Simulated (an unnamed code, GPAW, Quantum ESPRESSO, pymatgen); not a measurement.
# HfV2: a ladder of relaxations against experiment

The experiment: a structure determination of HfV2 (Journal of the Less-Common Metals 15 13 1968; from the Crystallography Open Database) gives coordinates of symmetry Fd-3m and, in the standard setting, a = 7.3980 Å; the temperature isn't stated. Of 2 other database entries left by a screen for date, conditions and known doubts (one for each paper, copies merged, outliers from papers on other subjects dropped), 2 agree within 0.3 % on the edges; their volumes differ by -0.5 to +0.6 %. The runs start from another database entry of the same phase, one of these (a = 7.3870 Å). The calculations give a static lattice, without the thermal and zero-point expansion that the measured cell holds, so a cell somewhat smaller than measured can be the better one. How near does each level of theory come, and at what cost?

Main program and level: unnamed code; plane-wave DFT, scalar-relativistic, without spin-orbit coupling; levels PBEsol, LDA, r2SCAN, r2SCAN+rVV10 and PBEsol-D3(BJ), program as each step says.

Report form: the programs' logs are mostly left out.

## (1) The structure

The structure is cubic, space group Fd-3m (No. 227). Conventional cell: a = 7.387 Å, b = 7.387 Å, c = 7.387 Å, α = 90.00°, β = 90.00°, γ = 90.00°. Nearest to Hf lie 12 V at 3.06 Å and 4 Hf at 3.20 Å. Nearest to V lie 6 V at 2.61 Å and 6 Hf at 3.06 Å. Farther neighbours are not listed.

Structure file:

```cif
data_structure
_symmetry_space_group_name_H-M 'P 1'
_symmetry_Int_Tables_number 1
_cell_length_a 5.2234
_cell_length_b 5.2234
_cell_length_c 5.2234
_cell_angle_alpha 60.000
_cell_angle_beta 60.000
_cell_angle_gamma 60.000
_cell_volume 100.77
loop_
_atom_site_label
_atom_site_type_symbol
_atom_site_fract_x
_atom_site_fract_y
_atom_site_fract_z
_atom_site_occupancy
Hf1 Hf 0.00000 0.00000 0.00000 1
Hf2 Hf 0.25000 0.25000 0.25000 1
V3 V 0.62500 0.62500 0.62500 1
V4 V 0.12500 0.62500 0.62500 1
V5 V 0.62500 0.62500 0.12500 1
V6 V 0.62500 0.12500 0.62500 1
```

## (2) PBEsol, the base run

PBEsol is the base level; it sets the cell against which the other runs are read. The cutoff is 420 eV.

Input file input.yaml:

```yaml
crystal:
  lattice:
    - [0.0, 3.6935, 3.6935]
    - [3.6935, 0.0, 3.6935]
    - [3.6935, 3.6935, 0.0]
  atoms:
    - { symbol: Hf, position: [0.0, 0.0, 0.0] }
    - { symbol: Hf, position: [0.25, 0.25, 0.25] }
    - { symbol: V, position: [0.625, 0.625, 0.625], spin: 2.0 }
    - { symbol: V, position: [0.125, 0.625, 0.625], spin: 2.0 }
    - { symbol: V, position: [0.625, 0.625, 0.125], spin: 2.0 }
    - { symbol: V, position: [0.625, 0.125, 0.625], spin: 2.0 }
magnetization:
  spin_polarized: true
kpoints:
  mp_grid: { grid: [8, 8, 8] }
scf:
  occupations: { method: fermi_dirac, width: 0.05 }
hamiltonian:
  xc: pbesol
  pseudopotentials: { kind: paw, paw: { folder: soft_1 }, xc_functional: pbe }
relax:
  f_tol: 0.01
  max_steps: 60
  cell: { stress_tol: 0.02 }
output:
  forces: true
  stress: true
  write_density: true
  write_potential: true
  elf: true
  volumetric_format: npy
```

Launch:

```console
$ dft run input.yaml --threads 4 --pin off --max-ram 10240MiB --backend cpu --events-out ev --progress --plain --runs-dir out
```

Elapsed: 83 s, on 4 threads of Arm Neoverse V1, shared host; peak memory 0.7 GiB.

The PAW files were generated with PBE; the program regenerates their frozen core and local potential for this functional.

The steps of the relaxation:

```
step  energy less that of the first step (eV)  largest force component (eV/Å)  pressure (GPa)  volume (Å³)
   1                                   0.0000                          0.0000           -9.34       100.77
   2                                  -0.1202                          0.0000            7.51        90.00
   3                                  -0.2088                          0.0000           -0.68        94.51
   4                                  -0.2099                          0.0000           -0.01        94.09
  5*                                  -0.2062                          0.0000           -0.02        94.09
   6                                  -0.2062                          0.0000            0.00        94.08
  7*                                  -0.2062                          0.0000            0.00        94.08
```

Relaxation steps marked * repeat the geometry before them on a plane-wave basis chosen anew for their cell, so energy and pressure can jump there.

The run keeps the 48 symmetry operations that it works with, so distortions that break them were not tested.

```
conventional cell, symmetrised  before  after  change
                         a (Å)   7.387  7.220  -2.3 %
                         b (Å)   7.387  7.220  -2.3 %
                         c (Å)   7.387  7.220  -2.3 %
              volume (Å³/atom)   16.80  15.68  -6.6 %
```

The relaxed structure:

```xyz
6
Lattice="0.0000 3.6098 3.6098 3.6098 0.0000 3.6098 3.6098 3.6098 0.0000" Properties=species:S:1:pos:R:3 pbc="T T T"
Hf    0.0000    0.0000    0.0000
Hf    1.8049    1.8049    1.8049
V     4.5123    4.5123    4.5123
V     4.5123    2.7074    2.7074
V     2.7074    2.7074    4.5123
V     2.7074    4.5123    2.7074
```

Conventional cell: a = 7.2197 Å (-2.41 %); volume 15.680 Å³ an atom; the starting moments died out.

PBEsol: volume error -7.1 %.

ELF of down spins in the ac plane of a cell with a along [110], b along [-110] and c along [001] of the cube at fractional y = 0.000, with atoms of Hf and V within 0.2 Å of it. It is the smooth field of the valence electrons, not physical close to the nuclei.

Values, 11 rows by 16 columns, each cell a mean:
```
0.37 0.39 0.29 0.26 0.27 0.26 0.37 0.39 0.37 0.39 0.29 0.26 0.27 0.26 0.37 0.39
0.30 0.46 0.26 0.45 0.52 0.27 0.44 0.34 0.30 0.46 0.26 0.45 0.52 0.27 0.44 0.34
0.46 0.43 0.30 0.79 0.83 0.43 0.36 0.48 0.46 0.43 0.30 0.79 0.83 0.43 0.36 0.48
0.26 0.27 0.22 0.59 0.66 0.27 0.26 0.26 0.26 0.27 0.22 0.59 0.66 0.27 0.26 0.26
0.66 0.28 0.25 0.26 0.25 0.27 0.21 0.59 0.66 0.28 0.25 0.26 0.25 0.27 0.21 0.59
0.84 0.42 0.36 0.48 0.46 0.43 0.30 0.79 0.84 0.42 0.36 0.48 0.46 0.43 0.30 0.79
0.52 0.25 0.44 0.34 0.30 0.45 0.27 0.45 0.52 0.25 0.44 0.34 0.30 0.45 0.27 0.45
0.27 0.26 0.37 0.38 0.38 0.39 0.28 0.25 0.27 0.26 0.37 0.38 0.38 0.39 0.28 0.25
0.30 0.35 0.42 0.30 0.32 0.36 0.41 0.28 0.30 0.35 0.42 0.30 0.32 0.36 0.41 0.28
0.25 0.63 0.68 0.33 0.25 0.63 0.68 0.32 0.25 0.63 0.68 0.33 0.25 0.63 0.68 0.32
0.33 0.37 0.41 0.27 0.31 0.36 0.41 0.28 0.33 0.37 0.41 0.27 0.31 0.36 0.41 0.28
```
Columns run along a (10.2 Å), rows up along c (7.2 Å), edges of the conventional cell, whose origin can differ from the input's. Atoms in or near the plane, at fractional coordinates: Hf at (0.00, 0.50), Hf at (0.50, 0.50), Hf at (0.25, 0.75), Hf at (0.75, 0.75), V at (0.12, 0.13), V at (0.62, 0.13), V at (0.38, 0.13), V at (0.88, 0.13).

ELF in the ac plane of a cell with a along [110], b along [-110] and c along [001] of the cube at fractional y = 0.000, with atoms of Hf and V within 0.2 Å of it. It is the smooth field of the valence electrons, not physical close to the nuclei.

Ten even steps from '0' (0.16) to '9' (0.85), each cell a mean:
```
33210122200123332210122101233
12442000002442123431000013432
12441034311442113420244202431
23420489840243224311698621332
44411699961144445303899830354
33311699950143334203899830343
00100267620110001101477400100
42000012100002441000021000014
97301211121037985102211220058
99502444442059997214444441279
98403443442048997114433441279
75113421233115773024311342037
20035421244201210144311344101
11123332333211111233322333111
31000134310001320001244210002
20244113114421211343122034311
12677411147762114776210267741
02677510157762014777300377740
11466311136641112565111256521
41121013101201431120033012103
```
Columns run along a (10.2 Å), rows up along c (7.2 Å), edges of the conventional cell, whose origin can differ from the input's. Atoms in or near the plane, at fractional coordinates: Hf at (0.00, 0.50), Hf at (0.50, 0.50), Hf at (0.25, 0.75), Hf at (0.75, 0.75), V at (0.12, 0.13), V at (0.62, 0.13), V at (0.38, 0.13), V at (0.88, 0.13).

## (3) LDA

LDA binds too strongly as a rule, so it should give a small cell.

input.yaml, as its differences from that of step 2:

```diff
@@ -19,3 +19,3 @@
 hamiltonian:
-  xc: pbesol
+  xc: lda
   pseudopotentials: { kind: paw, paw: { folder: soft_1 }, xc_functional: pbe }
@@ -28,5 +28 @@
   stress: true
-  write_density: true
-  write_potential: true
-  elf: true
-  volumetric_format: npy
```

It took 71 s on 4 threads; peak memory 0.67 GiB; 4.6 min of CPU time.

Conventional cell: a = 7.1355 Å (-3.55 %); volume 15.138 Å³ an atom; the starting moments died out.

LDA: volume error -10.3 %, against -7.1 % for PBEsol; the edges move by 1.17 % at most.

## (4) r2SCAN

The meta-GGA r2SCAN adds the kinetic-energy density and is more flexible than a GGA; it wants a higher cutoff. The cutoff is 500 eV.

input.yaml, as its differences from that of step 3:

```diff
@@ -19,4 +19,4 @@
 hamiltonian:
-  xc: lda
-  pseudopotentials: { kind: paw, paw: { folder: soft_1 }, xc_functional: pbe }
+  xc: r2scan
+  pseudopotentials: { kind: paw, paw: { folder: soft_1 } }
 relax:
```

The job ended after 71 s (4 threads; peak memory 1 GiB).

The PAW files were generated with PBE; the program regenerates their frozen core for this functional.

Conventional cell: a = 7.3849 Å (-0.18 %); volume 16.781 Å³ an atom; total moment 3.68 μB a primitive cell.

r2SCAN: volume error -0.5 %, against -7.1 % for PBEsol; the edges move by 2.29 % at most. The moment changes too, from 0.00 to 3.68 μB, and moment and volume are coupled.

## (5) LDA (GPAW)

LDA is run once more in GPAW, as an independent check.

An ASE script drives it: GPAW 26.7.0, plane waves to 700 eV, k-mesh 8×8×8, Fermi–Dirac 0.05 eV, symmetry fixed, BFGS on atoms and cell to 0.01 eV/Å.

Launch:

```console
$ OMP_NUM_THREADS=1 mpirun -n 4 gpaw python run.py > run.log
```

Conventional cell: a = 7.1450 Å (-3.42 %); volume 15.198 Å³ an atom; the starting moments died out.

LDA (GPAW): volume error -9.9 %, against -10.3 % for LDA; the edges move by 0.13 % at most.

## (6) r2SCAN+rVV10

Semilocal functionals miss long-range dispersion, so an attractive term is added, which should shrink the cell. rVV10 is a nonlocal functional of the density, not a sum over atom pairs. The cutoff is 500 eV.

input.yaml, as its differences from that of step 4:

```diff
@@ -21,2 +21,3 @@
   pseudopotentials: { kind: paw, paw: { folder: soft_1 } }
+  dispersion: rvv10
 relax:
```

Launch:

```console
$ dft run input.yaml --threads 4 --pin off --max-ram 10240MiB --backend cpu --events-out ev --progress --plain --runs-dir out
```

Run time: 100 s. Hardware: 4 threads; peak memory 1.2 GiB.

Conventional cell: a = 7.3599 Å (-0.52 %); volume 16.611 Å³ an atom; total moment 3.62 μB a primitive cell.

r2SCAN+rVV10: volume error -1.5 %, against -0.5 % for r2SCAN; the edges move by 0.34 % at most.

## (7) PBEsol-D3(BJ)

Semilocal functionals miss long-range dispersion, so an attractive term is added, which should shrink the cell.

input.yaml, as its differences from that of step 6:

```diff
@@ -19,5 +19,5 @@
 hamiltonian:
-  xc: r2scan
-  pseudopotentials: { kind: paw, paw: { folder: soft_1 } }
-  dispersion: rvv10
+  xc: pbesol
+  pseudopotentials: { kind: paw, paw: { folder: soft_1 }, xc_functional: pbe }
+  dispersion: d3bj
 relax:
```

Elapsed: 65 s, on 4 threads; peak memory 0.7 GiB.

Conventional cell: a = 7.1208 Å (-3.75 %); volume 15.044 Å³ an atom; the starting moments died out.

PBEsol-D3(BJ): volume error -10.8 %, against -7.1 % for PBEsol; the edges move by 1.37 % at most.

## (8) All runs together

```
          run  Δa (%)  ΔV (%)  wall time
       PBEsol   -2.41    -7.1       83 s
          LDA   -3.55   -10.3       71 s
       r2SCAN   -0.18    -0.5       71 s
   LDA (GPAW)   -3.42    -9.9          –
 r2SCAN+rVV10   -0.52    -1.5      100 s
PBEsol-D3(BJ)   -3.75   -10.8       65 s
```

The unnamed code times are on 4 threads of Arm Neoverse V1, shared host.

## (9) What came out

```yaml
measured_volume: 16.871 Å³ an atom
range_over_the_levels_shown_base_settings: -10.8 to -0.5 %
a_r2scan: 7.3849 Å (measured 7.3980 Å)
```

What this shows: Among the levels shown here at base settings, second runs of a level in another program or with other potentials apart, nearest the measured volume is r2SCAN (-0.5 %) and furthest PBEsol-D3(BJ) (-10.8 %). Thermal and zero-point motion add to the measured volume, from a few tenths of a percent in stiff or open networks to a few percent in soft salts, soft metals and crystals of the lightest elements, and a static lattice lacks it, so the fair target lies somewhat below the measured value, by an amount that wasn't calculated. The other entries differ from the reference by up to 0.6 % in volume. The order among levels that lie close together is therefore not settled, and convergence was looked at for the base level at most. PBEsol adds 3.2 points of volume to LDA, and both lie below the measurement. Dispersion changes the volume by -1.0 points in r2SCAN+rVV10 and -3.8 points in PBEsol-D3(BJ). Pairwise terms ignore metallic screening; in a metal they tend to overbind, and a gain from them may be a cancelling of errors. LDA (GPAW) lands +0.4 points from the LDA run in the unnamed code; its own cutoff and mesh weren't tested. All magnetic runs start ferromagnetic and no other order was tried. Where the real compound is an antiferromagnet or a paramagnet, as most 3d oxides, halides and chalcogenides are, the errors mix the functional with the wrong order and are no fair test of it. No run shown here has spin-orbit coupling, which can matter for elements this heavy. Among the unnamed-code levels shown, wall times run from 65 s (PBEsol-D3(BJ)) to 100 s (r2SCAN+rVV10); they depend on the number of relaxation steps and on a shared host as well as on the functional. The series held 19 more runs that this account leaves out, of which 6 used unsound settings on purpose. A further level at base settings is among them, so «nearest», «furthest» and the ranges hold for the levels shown alone.

[Logs are printed without paths, hosts, clocks, repeated set-up lines and the standing remarks that a program may print on its own settings, such as how far it seeks lower states.]

[Hosts, paths, dates, database ids (printed as entryN), source tags and the programs' standing remarks are cut or masked in the printed files.]

[Quantum ESPRESSO's closing line is left out.]

[This study's Quantum ESPRESSO runs used version 7.5.]
